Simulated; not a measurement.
# Decaying states in the gap of ZnCdSe2, part 2 of 2

Aim: the decay constants that govern tunnelling through ZnCdSe2.

PBE DFT, plane waves, PAW files (the session's first sound run).

So far, gap on the k-mesh (eV): step 2 (band edges, PBE) 0.624; step 3 (complex bands, plane (001), k-mesh 7×7×7, PBE) 0.625; step 7 (PBE spin-orbit) 0.502.

**8. Complex bands at another level**

This step: PBE DFT, plane waves, PAW files, spin-orbit coupling; complex bands by layer matching along the plane's normal.

The complex bands at that level, over its own gap, at (0, 0) and (0.5, 0).

input.yaml

```yaml
crystal:
  lattice:
    - [4.2249535874, 0.0, 0.0]
    - [2.1124767937, 3.6589171365, 0.0]
    - [0.0, 2.439278091, 6.9168359716]
  atoms:
    - { symbol: Zn, position: [0.499804, 0.000392, 0.499412] }
    - { symbol: Cd, position: [0.000828, 0.998344, 0.002484] }
    - { symbol: Se, position: [0.130346, 0.739308, 0.391038] }
    - { symbol: Se, position: [0.619022, 0.761956, 0.857066] }
kpoints:
  mp_grid: { grid: [7, 7, 7] }
scf:
  occupations: { method: fixed }
hamiltonian:
  xc: pbe
  pseudopotentials: { kind: paw_fr }
output:
  eigenvalues: true
  transmission:
    leads: [[0, 0]]
    kpoints: [[0.0, 0.0], [0.5, 0.0]]
    e_range: [-1.0, 1.5]
    de: 0.05
magnetization:
  noncollinear: true
  spin_orbit: true
```

Run with:

```
> dft run input.yaml --threads 2 --pin off --max-ram 4096MiB --backend cpu --events-out ev --progress --plain --runs-dir out
```

Run time: 2.6 min. Hardware: 2 threads of AMD EPYC 7R43, shared host; peak memory 1.3 GiB.

This step gave:

* free energy: -22517.3179 eV
* Fermi energy: 6.667 eV
* gap on the k-mesh: 0.5024 eV
* level to which the leads are filled: 0.2512 eV from the Fermi level
* decay constant at the filling level, zone centre: 0.05165 Å⁻¹
* decay constant at the filling level, slowest listed point: 0.0516 Å⁻¹

Spin spinor, k parallel (0, 0); values up to 1.5 1/Å, a degenerate pair printed once or twice; energies at which all values exceed this have no row. The Im kz of the slowest decaying states by energy, zero at the highest filled level on the SCF mesh:

| energy (eV) | decay 1 (Å⁻¹) | decay 2 (Å⁻¹) | decay 3 (Å⁻¹) | decay 4 (Å⁻¹) |
| --- | --- | --- | --- | --- |
| -1.00 | 0.271 | 1.38 | 1.40 | 1.41 |
| -0.90 | 0.0434 | 0.138 | 1.33 | 1.34 |
| -0.75 | 0.151 | 1.27 | 1.30 | 1.38 |
| -0.60 | 0.127 | 0.130 | 1.23 | 1.27 |
| -0.50 | 0.156 | 1.21 | 1.25 | 1.34 |
| -0.40 | 0.0256 | 0.148 | 1.20 | 1.23 |
| -0.25 | 0.124 | 1.17 | 1.20 | 1.31 |
| -0.10 | 0.245 | 1.16 | 1.17 | 1.29 |
| 0.00 | 0.0388 | 0.299 | 1.15 | 1.15 |
| 0.10 | 0.0499 | 0.194 | 0.340 | 1.13 |
| 0.25 | 0.0517 | 0.290 | 0.388 | 1.10 |
| 0.40 | 0.039 | 0.350 | 0.424 | 1.06 |
| 0.50 | 0.00642 | 0.381 | 0.443 | 1.04 |
| 0.60 | 0.406 | 0.460 | 1.01 | 1.13 |
| 0.75 | 0.436 | 0.481 | 0.967 | 1.13 |
| 0.90 | 0.461 | 0.499 | 0.920 | 1.14 |
| 1.00 | 0.474 | 0.508 | 0.887 | 1.14 |
| 1.10 | 0.486 | 0.517 | 0.853 | 1.15 |
| 1.25 | 0.501 | 0.527 | 0.798 | 1.15 |
| 1.40 | 0.513 | 0.536 | 0.740 | 1.13 |
| 1.50 | 0.52 | 0.540 | 0.698 | 1.12 |

Spin spinor, k parallel (0, 0). The Re kz of states that move upwards by energy, zero at the highest filled level on the SCF mesh:

| energy (eV) | channel 1 (Å⁻¹) | channel 2 (Å⁻¹) | channel 3 (Å⁻¹) | channel 4 (Å⁻¹) |
| --- | --- | --- | --- | --- |
| -1.00 | -0.160 | -0.160 | 0.256 | 0.256 |
| -0.90 | -0.140 | -0.140 | - | - |
| -0.80 | -0.123 | -0.123 | 0.202 | 0.219 |
| -0.70 | -0.104 | -0.104 | 0.363 | 0.379 |
| -0.60 | -0.0835 | -0.0835 | - | - |
| -0.50 | -0.448 | -0.448 | -0.0575 | -0.0575 |
| -0.40 | -0.280 | -0.280 | - | - |
| -0.30 | -0.169 | -0.169 | - | - |
| -0.20 | -0.340 | -0.327 | -0.0776 | -0.0776 |
| -0.10 | -0.221 | -0.208 | -0.0244 | -0.0244 |
| 0.00 | -0.00965 | 0.00293 | - | - |
| 0.10 | - | - | - | - |
| 0.20 | - | - | - | - |
| 0.30 | - | - | - | - |
| 0.40 | - | - | - | - |
| 0.50 | - | - | - | - |
| 0.60 | 0.0450 | 0.0450 | - | - |
| 0.70 | 0.0687 | 0.0687 | - | - |
| 0.80 | 0.0898 | 0.0898 | - | - |
| 0.90 | 0.110 | 0.110 | - | - |
| 1.00 | 0.131 | 0.131 | - | - |
| 1.10 | 0.151 | 0.151 | - | - |
| 1.20 | 0.172 | 0.172 | - | - |
| 1.30 | 0.195 | 0.195 | - | - |
| 1.40 | 0.219 | 0.219 | - | - |
| 1.50 | 0.245 | 0.245 | - | - |

Spin spinor, k parallel (0.5, 0); values up to 1.5 1/Å, a degenerate pair printed once or twice; energies at which all values exceed this have no row. The Im kz of the slowest decaying states by energy, zero at the highest filled level on the SCF mesh:

| energy (eV) | decay 1 (Å⁻¹) | decay 2 (Å⁻¹) | decay 3 (Å⁻¹) | decay 4 (Å⁻¹) |
| --- | --- | --- | --- | --- |
| -1.00 | 0.0296 | 0.299 | 1.21 | 1.41 |
| -0.90 | 0.106 | 0.306 | 1.19 | 1.42 |
| -0.80 | 0.158 | 0.313 | 1.16 | 1.42 |
| -0.70 | 0.0828 | 0.205 | 0.318 | 1.14 |
| -0.60 | 0.122 | 0.246 | 0.322 | 1.12 |
| -0.50 | 0.144 | 0.281 | 0.326 | 1.10 |
| -0.40 | 0.160 | 0.310 | 0.329 | 1.08 |
| -0.30 | 0.173 | 0.332 | 0.333 | 1.06 |
| -0.20 | 0.183 | 0.334 | 0.355 | 1.05 |
| -0.10 | 0.191 | 0.335 | 0.374 | 1.03 |
| 0.00 | 0.197 | 0.336 | 0.390 | 1.01 |
| 0.10 | 0.202 | 0.336 | 0.405 | 0.991 |
| 0.20 | 0.206 | 0.336 | 0.418 | 0.973 |
| 0.30 | 0.209 | 0.335 | 0.430 | 0.955 |
| 0.40 | 0.211 | 0.334 | 0.440 | 0.937 |
| 0.50 | 0.212 | 0.333 | 0.449 | 0.919 |
| 0.60 | 0.212 | 0.331 | 0.458 | 0.901 |
| 0.70 | 0.211 | 0.329 | 0.465 | 0.883 |
| 0.80 | 0.210 | 0.326 | 0.472 | 0.865 |
| 0.90 | 0.207 | 0.323 | 0.478 | 0.846 |
| 1.00 | 0.204 | 0.319 | 0.483 | 0.828 |
| 1.10 | 0.199 | 0.315 | 0.488 | 0.809 |
| 1.20 | 0.194 | 0.310 | 0.492 | 0.790 |
| 1.30 | 0.188 | 0.305 | 0.495 | 0.771 |
| 1.40 | 0.180 | 0.300 | 0.498 | 0.751 |
| 1.50 | 0.172 | 0.294 | 0.500 | 0.731 |

At the listed wavevectors the last open channel is at +0.00 eV and the next at +0.55 eV on the grid. At +0.25 eV, the grid energy nearest the filling level (the middle of the gap on the SCF mesh), the slowest state at the listed wavevectors decays with κ = 0.0516 Å⁻¹, its amplitude falling by e over 19 Å; the first such run, plane (001), gave 0.0574 Å⁻¹.

**9. A check of the settings: output.transmission.temperature = 600.0**

This step: PBE DFT, plane waves, PAW files; complex bands by layer matching along the plane's normal; changed: output.transmission.temperature = 600.0.

This run repeats an earlier one, its twin (the complex run, plane (001)), with one setting changed (output.transmission.temperature; files written aside). It is meant to test how the leads' temperature enters. Where the input is shown as a difference, that is against the step before, not the twin.

input.yaml, as its differences from that of step 8:

```diff
@@ -16,3 +16,2 @@
   xc: pbe
-  pseudopotentials: { kind: paw_fr }
 output:
@@ -22,6 +21,4 @@
     kpoints: [[0.0, 0.0], [0.5, 0.0]]
-    e_range: [-1.0, 1.5]
+    e_range: [-1.0, 1.62]
     de: 0.05
-magnetization:
-  noncollinear: true
-  spin_orbit: true
+    temperature: 600.0
```

It took 95 s on 2 threads; peak memory 0.77 GiB.

Numbers from this step:

```
free energy                                               : -22514.2324 eV
Fermi energy                                              : 6.543 eV
gap on the k-mesh                                         : 0.6247 eV
level to which the leads are filled                       : 0 eV from the Fermi level
decay constant at the filling level, zone centre          : 0.05342 Å⁻¹
decay constant at the filling level, slowest listed point : 0.0534 Å⁻¹
```

K parallel (0, 0); values up to 1.5 1/Å, a degenerate pair printed once or twice; energies at which all values exceed this have no row. Im kz of the slowest decaying states against energy, zero at the Fermi level of the second SCF:

| energy (eV) | decay 1 (Å⁻¹) | decay 2 (Å⁻¹) | decay 3 (Å⁻¹) | decay 4 (Å⁻¹) |
| --- | --- | --- | --- | --- |
| -1.38 | 0.282 | 1.46 | 1.47 | - |
| -1.23 | 1.36 | 1.38 | 1.44 | - |
| -1.13 | 1.32 | 1.33 | 1.42 | - |
| -0.98 | 0.121 | 1.27 | 1.30 | 1.40 |
| -0.88 | 0.155 | 1.24 | 1.28 | 1.38 |
| -0.73 | 0.132 | 1.21 | 1.25 | 1.36 |
| -0.58 | 1.19 | 1.22 | 1.34 | - |
| -0.48 | 0.0176 | 1.17 | 1.20 | 1.33 |
| -0.33 | 0.0478 | 0.141 | 1.16 | 1.17 |
| -0.23 | 0.0551 | 0.235 | 1.15 | 1.15 |
| -0.08 | 0.0573 | 0.315 | 1.11 | 1.14 |
| 0.02 | 0.0534 | 0.353 | 1.09 | 1.13 |
| 0.07 | 0.0495 | 0.369 | 1.08 | 1.13 |
| 0.17 | 0.0353 | 0.397 | 1.05 | 1.13 |
| 0.32 | 0.430 | 1.01 | 1.13 | 1.23 |
| 0.42 | 0.448 | 0.986 | 1.13 | 1.22 |
| 0.57 | 0.471 | 0.941 | 1.14 | 1.20 |
| 0.72 | 0.490 | 0.892 | 1.14 | 1.19 |
| 0.82 | 0.500 | 0.858 | 1.15 | 1.17 |
| 0.97 | 0.513 | 0.804 | 1.16 | 1.16 |
| 1.07 | 0.521 | 0.766 | 1.15 | 1.17 |
| 1.22 | 0.530 | 0.706 | 1.13 | 1.18 |

K parallel (0, 0). Table of Re kz of states that move upwards by energy, zero at the Fermi level of the second SCF:

| energy (eV) | channel 1 (Å⁻¹) | channel 2 (Å⁻¹) | channel 3 (Å⁻¹) |
| --- | --- | --- | --- |
| -1.38 | -0.178 | - | - |
| -1.28 | -0.163 | - | - |
| -1.13 | -0.139 | 0.273 | 0.273 |
| -1.03 | -0.123 | - | - |
| -0.88 | -0.0987 | - | - |
| -0.78 | -0.0811 | - | - |
| -0.63 | -0.443 | -0.443 | -0.0515 |
| -0.53 | -0.276 | -0.276 | -0.0238 |
| -0.38 | - | - | - |
| -0.28 | - | - | - |
| -0.13 | - | - | - |
| -0.03 | - | - | - |
| 0.02 | - | - | - |
| 0.12 | - | - | - |
| 0.22 | - | - | - |
| 0.37 | 0.0530 | - | - |
| 0.47 | 0.0758 | - | - |
| 0.62 | 0.107 | - | - |
| 0.72 | 0.127 | - | - |
| 0.87 | 0.158 | - | - |
| 0.97 | 0.179 | - | - |
| 1.12 | 0.214 | - | - |
| 1.22 | 0.240 | - | - |

K parallel (0.5, 0); values up to 1.5 1/Å, a degenerate pair printed once or twice; energies at which all values exceed this have no row. The Im kz of the slowest decaying states by energy, zero at the Fermi level of the second SCF:

| energy (eV) | decay 1 (Å⁻¹) | decay 2 (Å⁻¹) | decay 3 (Å⁻¹) | decay 4 (Å⁻¹) |
| --- | --- | --- | --- | --- |
| -1.176 | 0.00687 | 0.305 | 1.19 | 1.42 |
| -0.976 | 0.112 | 0.17 | 0.316 | 1.15 |
| -0.776 | 0.150 | 0.266 | 0.325 | 1.11 |
| -0.576 | 0.175 | 0.325 | 0.331 | 1.07 |
| -0.376 | 0.192 | 0.334 | 0.367 | 1.03 |
| -0.176 | 0.203 | 0.336 | 0.400 | 0.994 |
| 0.024 | 0.210 | 0.335 | 0.426 | 0.958 |
| 0.224 | 0.212 | 0.333 | 0.446 | 0.923 |
| 0.424 | 0.212 | 0.329 | 0.463 | 0.887 |
| 0.624 | 0.208 | 0.323 | 0.476 | 0.850 |
| 0.824 | 0.201 | 0.316 | 0.486 | 0.813 |
| 1.024 | 0.190 | 0.306 | 0.494 | 0.775 |
| 1.224 | 0.174 | 0.295 | 0.500 | 0.735 |

The filling level or the zero moved, so the decay constant is read at +0.02 eV here and at +0.30 eV in the twin, and the two can't be compared directly.

**10. Results**

| Property | Result |
| --- | --- |
| band gap | 0.624 eV |
| least decay constant at mid-gap, normal to (001) | 0.0574 Å⁻¹ |
| least decay constant at mid-gap, normal to (101) | 0.0513 Å⁻¹ |
| least decay constant on a mesh, normal to (001) | 0.0572 Å⁻¹ |
| least decay constant on a mesh, normal to (101) | 0.0513 Å⁻¹ |
| least decay constant, with spin-orbit coupling | 0.0516 Å⁻¹ |

**Reading.** With PBE, the slowest decay at the wavevectors tried is κ = 0.0513 Å⁻¹, normal to (101). Through such a film the transmission near mid-gap falls as exp(−2κd), a factor of ten every 22 Å. The directions tried decay at nearly the same rate. A free electron under a barrier of half the gap would need a mass of 0.032 mₑ to decay at this rate. With spin-orbit coupling the gap goes from 0.624 to 0.502 eV and the decay constant, over the first 2 listed wavevectors, from 0.0574 to 0.0516 Å⁻¹. A semilocal functional narrows gaps, so real decay constants are likely larger.

[Logs are printed without paths, hosts, clocks, repeated set-up lines and the standing remarks that a program may print on its own settings, such as how far it seeks lower states.]

[Hosts, paths, dates, database ids (printed as entryN), source tags and the programs' standing remarks are cut or masked in the printed files.]
